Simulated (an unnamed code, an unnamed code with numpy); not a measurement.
# BaTiO3: deformation potentials from strained cells

Aim: how do the band edges of BaTiO3 move and split under small strains? The cell was relaxed beforehand at this level; its volume lies 2.7 % under that of the starting entry.

Program: the unnamed code. Level of theory: DFT PBEsol, scalar-relativistic, plane waves, PAW; PAW set soft_1. Results are calculated unless marked as measured.

Most raw output is cut from this account.

### Step 1. Starting point

Symmetry: Pm-3m, No. 221, cubic system. Conventional cell: a = 3.970 Å, b = 3.970 Å, c = 3.970 Å, α = 90.00°, β = 90.00°, γ = 90.00°. Nearest to Ba lie 12 O at 2.81 Å. Ti has 6 O at 1.99 Å nearest. O has 2 Ti at 1.99 Å and 4 Ba at 2.81 Å nearest. Farther neighbours and most contacts between anions are not listed.

As a file:

```cif
data_structure
_symmetry_space_group_name_H-M 'P 1'
_symmetry_Int_Tables_number 1
_cell_length_a 3.9701
_cell_length_b 3.9701
_cell_length_c 3.9701
_cell_angle_alpha 90.000
_cell_angle_beta 90.000
_cell_angle_gamma 90.000
_cell_volume 62.57
loop_
_atom_site_label
_atom_site_type_symbol
_atom_site_fract_x
_atom_site_fract_y
_atom_site_fract_z
_atom_site_occupancy
Ba1 Ba 0.50000 0.50000 0.50000 1
Ti2 Ti 0.00000 0.00000 0.00000 1
O3 O 0.50000 0.00000 0.00000 1
O4 O 0.00000 0.50000 0.00000 1
O5 O 0.00000 0.00000 0.50000 1
```

### Step 2. Tight relaxation

The runs that follow take small differences, which need a base closer to rest than an ordinary relaxation gives.

File input.yaml:

```yaml
crystal:
  lattice:
    - [3.9700537173, 0.0, 0.0]
    - [0.0, 3.9700537173, 0.0]
    - [0.0, 0.0, 3.9700537173]
  atoms:
    - { symbol: Ba, position: [0.5, 0.5, 0.5] }
    - { symbol: Ti, position: [0.0, 0.0, 0.0] }
    - { symbol: O, position: [0.5, 0.0, 0.0] }
    - { symbol: O, position: [0.0, 0.5, 0.0] }
    - { symbol: O, position: [0.0, 0.0, 0.5] }
kpoints:
  mp_grid: { grid: [6, 6, 6] }
hamiltonian:
  xc: pbesol
  pseudopotentials: { kind: paw, paw: { folder: soft_1 }, xc_functional: pbe }
scf:
  occupations: { method: fixed }
output:
  forces: true
  stress: true
  eigenvalues: true
basis:
  ecutwfc: 600.0
relax:
  adjacent_minimum: "off"
  f_tol: 0.001
  max_steps: 60
  cell: { stress_tol: 0.01 }
```

Started as:

```sh
$ dft run input.yaml --threads 4 --pin off --max-ram 10240MiB --backend cpu --events-out ev --progress --plain --runs-dir out
```

Elapsed: 5.2 s, on 4 threads of Arm Neoverse N1, shared host; peak memory 0.44 GiB.

Little changed from the start: no atom moved by 0.005 Å and no cell edge by 0.1 %.

Numbers from this step:

* free energy: -10027.6378 eV
* pressure: 7.92e-4 GPa
* energy per atom: -2005.5276 eV
* volume per atom: 12.51 Å³/atom
* VBM k: -0.5, -0.5, -0.5
* CBM k: 0, 0, 0
* gap on the ground-state mesh: 1.820 eV
* direct gap on the ground-state mesh: 1.890 eV

### Step 3. Curvature at the band edges

The curvature is taken from levels at small steps around each extremum, in 13 directions and at two step lengths.

File input.yaml:

```yaml
crystal:
  lattice:
    - [3.9699304381, 0.0, 0.0]
    - [0.0, 3.9699304381, 0.0]
    - [0.0, 0.0, 3.9699304381]
  atoms:
    - { symbol: Ba, position: [0.5, 0.5, 0.5] }
    - { symbol: Ti, position: [0.0, 0.0, 0.0] }
    - { symbol: O, position: [0.5, 0.0, 0.0] }
    - { symbol: O, position: [0.0, 0.5, 0.0] }
    - { symbol: O, position: [0.0, 0.0, 0.5] }
kpoints:
  mp_grid: { grid: [6, 6, 6] }
hamiltonian:
  xc: pbesol
  pseudopotentials: { kind: paw, paw: { folder: soft_1 }, xc_functional: pbe }
scf:
  occupations: { method: gaussian, width: 0.01 }
  n_extra_bands: 11
output:
  eigenvalues: true
  eigenstates:
    kpoints:
      - [0.0, 0.0, 0.0]
      - [0.005054672, 0.0, 0.0]
      - [0.0, 0.005054672, 0.0]
      - [0.0, 0.0, 0.005054672]
      - [0.003574193, 0.003574193, 0.0]
      - [0.003574193, -0.003574193, 0.0]
      - [0.003574193, 0.0, 0.003574193]
      - [0.003574193, 0.0, -0.003574193]
      [... 151 more points cut here ...]
basis:
  ecutwfc: 600.0
checkpoint:
  read: start.run
  write: ck
  compress: false
  write_wavefunctions: false
  write_every: 100000
```

The job ended after 10 s (4 threads; peak memory 0.52 GiB).

Numbers from this step:

```
free energy                     : -10027.6379 eV
gap                             : 1.820 eV
least direct gap at the extrema : 1.890 eV
```

Principal masses from central differences at 0.008 and 0.03 1/Å; none where several bands meet, where no mass tensor could be fitted or where the gap at the point is too small for a parabola. Band extrema:

```csv
band,point,k1,k2,k3,valleys in the zone,degeneracy,E - E_VBM (eV),direct gap there (eV),m1 (m_e),m2 (m_e),m3 (m_e),DOS mass of one valley (m_e),conductivity mass (m_e),non-parabolicity (1/eV)
conduction,Γ,0,0,0,1,3,1.82,1.89,-,-,-,-,-,-
valence,R,-0.5,-0.5,-0.5,1,3,0,4.381,-,-,-,-,-,-
valence,Γ,0,0,0,1,3,-0.0706,1.89,-,-,-,-,-,-
```

The refined gap is 1.820 eV, within a few meV of the value on the ground-state mesh. The valence top is threefold here, which spin–orbit coupling would split.

### Step 4. Strained cell: uniform, +0.5 %

Uniform scaling of the cell gives the volume potentials and the stiffness against it.

The cell differs from the one that the last finished run ended in (a 3.970 → 3.990 Å, b 3.970 → 3.990 Å, c 3.970 → 3.990 Å).

input.yaml, the sections that differ from step 3:

```yaml
crystal:
  lattice:
    - [3.9897800903, 0.0, 0.0]
    - [0.0, 3.9897800903, 0.0]
    - [0.0, 0.0, 3.9897800903]
  atoms:
    - { symbol: Ba, position: [0.5, 0.5, 0.5] }
    - { symbol: Ti, position: [0.0, 0.0, 0.0] }
    - { symbol: O, position: [0.5, 0.0, 0.0] }
    - { symbol: O, position: [0.0, 0.5, 0.0] }
    - { symbol: O, position: [0.0, 0.0, 0.5] }
scf:
  occupations: { method: gaussian, width: 0.01 }
  n_extra_bands: 9
output:
  forces: true
  stress: true
  eigenvalues: true
  eigenstates: { kpoints: [[0.0, 0.0, 0.0], [0.5, 0.5, 0.5]] }
  write_potential: true
  volumetric_format: npy
# kpoints, hamiltonian, basis: as in step 3
# checkpoint: removed
```

Run time: 2.5 s. Hardware: 4 threads; peak memory 0.43 GiB.

From the run's Fermi level; bands 1 to 20 are filled. Levels at the listed points:

```
 k1   k2   k3  band 18 (eV)  band 19 (eV)  band 20 (eV)  band 21 (eV)  band 22 (eV)  band 23 (eV)
  0    0    0       -0.9825       -0.9825       -0.9825        0.8945        0.8945        0.8945
0.5  0.5  0.5       -0.8945       -0.8945       -0.8945          3.39          3.39          3.39
```

The pressure is -2.61 GPa.

The run ends at a pressure of -2.61 GPa.

### Step 5. Strained cell: uniform, -0.5 %

The opposite sign, so that central differences cancel the even orders.

The cell differs from the one that the last finished run ended in (a 3.990 → 3.950 Å, b 3.990 → 3.950 Å, c 3.990 → 3.950 Å).

Edit input.yaml of step 4 so:

```diff
@@ -2,5 +2,5 @@
   lattice:
-    - [3.9897800903, 0.0, 0.0]
-    - [0.0, 3.9897800903, 0.0]
-    - [0.0, 0.0, 3.9897800903]
+    - [3.950080786, 0.0, 0.0]
+    - [0.0, 3.950080786, 0.0]
+    - [0.0, 0.0, 3.950080786]
   atoms:
```

Run time: 2.5 s. Hardware: 4 threads; peak memory 0.43 GiB.

From the run's Fermi level; bands 1 to 20 are filled. Levels at the listed points:

```
 k1   k2   k3  band 18 (eV)  band 19 (eV)  band 20 (eV)  band 21 (eV)  band 22 (eV)  band 23 (eV)
  0    0    0       -0.9774       -0.9774       -0.9774        0.9252        0.9252        0.9252
0.5  0.5  0.5       -0.9252       -0.9252       -0.9252         3.554         3.554         3.554
```

The pressure is 2.81 GPa.

The run ends at a pressure of 2.81 GPa.

### Step 6. Strained cell: along z, +0.5 %

A stretch along z lowers the symmetry: it can split degenerate edges and shift valleys on the z axis against those on x and y.

The cell differs from the one that the last finished run ended in (a 3.950 → 3.970 Å, b 3.950 → 3.970 Å, c 3.950 → 3.990 Å).

Edit input.yaml of step 5 so:

```diff
@@ -2,5 +2,5 @@
   lattice:
-    - [3.950080786, 0.0, 0.0]
-    - [0.0, 3.950080786, 0.0]
-    - [0.0, 0.0, 3.950080786]
+    - [3.9699304381, 0.0, 0.0]
+    - [0.0, 3.9699304381, 0.0]
+    - [0.0, 0.0, 3.9897800903]
   atoms:
```

The job ended after 4.4 s (4 threads; peak memory 0.47 GiB).

From the run's Fermi level; bands 1 to 20 are filled. Levels at the listed points:

| k1 | k2 | k3 | band 18 (eV) | band 19 (eV) | band 20 (eV) | band 21 (eV) | band 22 (eV) | band 23 (eV) |
| --- | --- | --- | --- | --- | --- | --- | --- | --- |
| 0 | 0 | 0 | -0.9884 | -0.9819 | -0.9819 | 0.8989 | 0.8989 | 0.908 |
| 0.5 | 0.5 | 0.5 | -0.9116 | -0.9116 | -0.8989 | 3.433 | 3.433 | 3.457 |

At this level the gap is 1.80 eV on the k-mesh of the self-consistent run, which can miss the band edges.

### Step 7. Strained cell: along z, -0.5 %

The same strain reversed: the difference of the two runs gives the linear term.

The cell differs from the one that the last finished run ended in (c 3.990 → 3.950 Å).

Edit input.yaml of step 6 so:

```diff
@@ -4,3 +4,3 @@
     - [0.0, 3.9699304381, 0.0]
-    - [0.0, 0.0, 3.9897800903]
+    - [0.0, 0.0, 3.950080786]
   atoms:
```

Elapsed: 4.3 s, on 4 threads; peak memory 0.46 GiB; 16 s of CPU time.

From the run's Fermi level; bands 1 to 20 are filled. Levels at the listed points:

| k1 | k2 | k3 | band 18 (eV) | band 19 (eV) | band 20 (eV) | band 21 (eV) | band 22 (eV) | band 23 (eV) |
| --- | --- | --- | --- | --- | --- | --- | --- | --- |
| 0 | 0 | 0 | -0.981 | -0.981 | -0.9743 | 0.9095 | 0.9189 | 0.9189 |
| 0.5 | 0.5 | 0.5 | -0.9231 | -0.9095 | -0.9095 | 3.483 | 3.508 | 3.508 |

The run ends at a pressure of 0.92 GPa.

### Step 8. Strained cell: shear along [111], +0.5 %

A shear along [111] gives the trigonal potential and C44.

The cell differs from the one that the last finished run ended in (c 3.950 → 3.970 Å, α 90.0 → 89.4°, β 90.0 → 89.4°, γ 90.0 → 89.4°).

Edit input.yaml of step 7 so:

```diff
@@ -2,5 +2,5 @@
   lattice:
-    - [3.9699304381, 0.0, 0.0]
-    - [0.0, 3.9699304381, 0.0]
-    - [0.0, 0.0, 3.950080786]
+    - [3.9699304381, 0.0198496522, 0.0198496522]
+    - [0.0198496522, 3.9699304381, 0.0198496522]
+    - [0.0198496522, 0.0198496522, 3.9699304381]
   atoms:
```

The job ended after 3.5 s (4 threads; peak memory 0.45 GiB).

From the run's Fermi level; bands 1 to 20 are filled. Levels at the listed points:

| k1 | k2 | k3 | band 18 (eV) | band 19 (eV) | band 20 (eV) | band 21 (eV) | band 22 (eV) | band 23 (eV) |
| --- | --- | --- | --- | --- | --- | --- | --- | --- |
| 0 | 0 | 0 | -1.037 | -0.9445 | -0.9445 | 0.8944 | 0.8944 | 0.9482 |
| 0.5 | 0.5 | 0.5 | -0.9244 | -0.8944 | -0.8944 | 3.463 | 3.463 | 3.495 |

The run ends at a pressure of 0.03 GPa.

### Step 9. Strained cell: shear along [111], -0.5 %

The cell differs from the one that the last finished run ended in (α 89.4 → 90.6°, β 89.4 → 90.6°, γ 89.4 → 90.6°).

Edit input.yaml of step 8 so:

```diff
@@ -2,5 +2,5 @@
   lattice:
-    - [3.9699304381, 0.0198496522, 0.0198496522]
-    - [0.0198496522, 3.9699304381, 0.0198496522]
-    - [0.0198496522, 0.0198496522, 3.9699304381]
+    - [3.9699304381, -0.0198496522, -0.0198496522]
+    - [-0.0198496522, 3.9699304381, -0.0198496522]
+    - [-0.0198496522, -0.0198496522, 3.9699304381]
   atoms:
```

Run time: 3.5 s. Hardware: 4 threads; peak memory 0.45 GiB.

From the run's Fermi level; bands 1 to 20 are filled. Levels at the listed points:

```
 k1   k2   k3  band 18 (eV)  band 19 (eV)  band 20 (eV)  band 21 (eV)  band 22 (eV)  band 23 (eV)
  0    0    0            -1            -1       -0.9124         0.881        0.9345        0.9345
0.5  0.5  0.5       -0.9095       -0.9095        -0.881         3.455          3.49          3.49
```

The run ends at a pressure of 0.03 GPa.

### Step 10. Deformation potentials

Levels of different cells share no zero. Differences between bands need none; single edges are taken against the potential at the nuclei and a deep semicore band.

This step: DFT PBEsol, scalar-relativistic, plane waves, PAW; PAW set soft_1 (unnamed code with numpy post-processing).

Numbers from this step:

```yaml
bulk_modulus: 180.4 GPa
conduction_volume_potential: 2.49 eV, from the deepest semicore band
valence_volume_potential: 4.54 eV, from the deepest semicore band
c11: 319.5 GPa
c12: 110.8 GPa
c44: 125.7 GPa
effective_acoustic_potentials: 2.49 eV, electrons, as the scattering model takes them: the volume part, with a shear part where a uniaxial potential or b and d were obtained; below cubic symmetry the r.m.s. over the strain directions that were run, each counted once
volume_deformation_potential_of_the_gap: -2.05 eV, dE_gap/dlnV
pressure_coefficient_of_the_gap: 11.4 meV/GPa
```

Central differences at +-0.005; hydro per unit volume strain; trig: xy = yz = xz; mean over a degenerate set; potential at the nuclei: smooth potential under a Gaussian of 0.2 Å, mean over atoms; neither reference gives absolute potentials. Deformation, by row:

| strain | band | point | kx (Å⁻¹) | ky (Å⁻¹) | kz (Å⁻¹) | dE/d(strain), from the electrostatic potential at the nuclei (eV) | the same from the deepest semicore band (eV) | lowest branch less the mean (eV) | highest branch less the mean (eV) |
| --- | --- | --- | --- | --- | --- | --- | --- | --- | --- |
| hydro | conduction | Γ | 0 | 0 | 0 | 0.738 | 2.49 | 0 | 0 |
| hydro | valence | R | -0.791 | -0.791 | -0.791 | 2.788 | 4.54 | 0 | 0 |
| zz | conduction | Γ | 0 | 0 | 0 | 0.739 | 2.49 | -0.617 | 1.234 |
| zz | valence | R | -0.791 | -0.791 | -0.791 | 2.789 | 4.54 | -0.875 | 1.75 |
| trig | conduction | Γ | 0 | 0 | 0 | 0.001 | 0.002 | -3.575 | 7.151 |
| trig | valence | R | -0.791 | -0.791 | -0.791 | -0.002 | -0.001 | -3.899 | 1.95 |

One per cent more volume, by uniform scaling, moves the gap of 1.82 eV by -20 meV.

### Step 11. Summary of results

| Quantity | Value |
| --- | --- |
| bulk modulus | 180.4 GPa |
| conduction volume potential | 2.49 eV, from the deepest semicore band |
| valence volume potential | 4.54 eV, from the deepest semicore band |
| C11 | 319.5 GPa |
| C12 | 110.8 GPa |
| C44 | 125.7 GPa |
| effective acoustic potentials | 2.49 eV, electrons, as the scattering model takes them: the volume part, with a shear part where a uniaxial potential or b and d were obtained; below cubic symmetry the r.m.s. over the strain directions that were run, each counted once |
| volume deformation potential of the gap | -2.05 eV, dE_gap/dlnV |
| pressure coefficient of the gap | 11.4 meV/GPa |

The gap changes by -2.05 eV per unit of uniform volume strain, and by 11 meV per GPa of hydrostatic pressure. Uniform shrinking of the cell opens the gap. Differences between bands need no reference. Shifts of a single edge depend on the reference, and neither one used here is absolute. Spin–orbit coupling is left out, which can shift and split bands of the heavier elements. A zone-centre mode is imaginary: this structure is unstable and would distort. The PAW files were made for PBE, whichever functional acts on the valence electrons.

[Launcher and loader lines and one remark on files are left out of these logs.]

[Logs are printed without paths, hosts, clocks, repeated set-up lines and the standing remarks that a program may print on its own settings, such as how far it seeks lower states.]

[Hosts, paths, dates, database ids (printed as entryN), source tags and the programs' standing remarks are cut or masked in the printed files.]
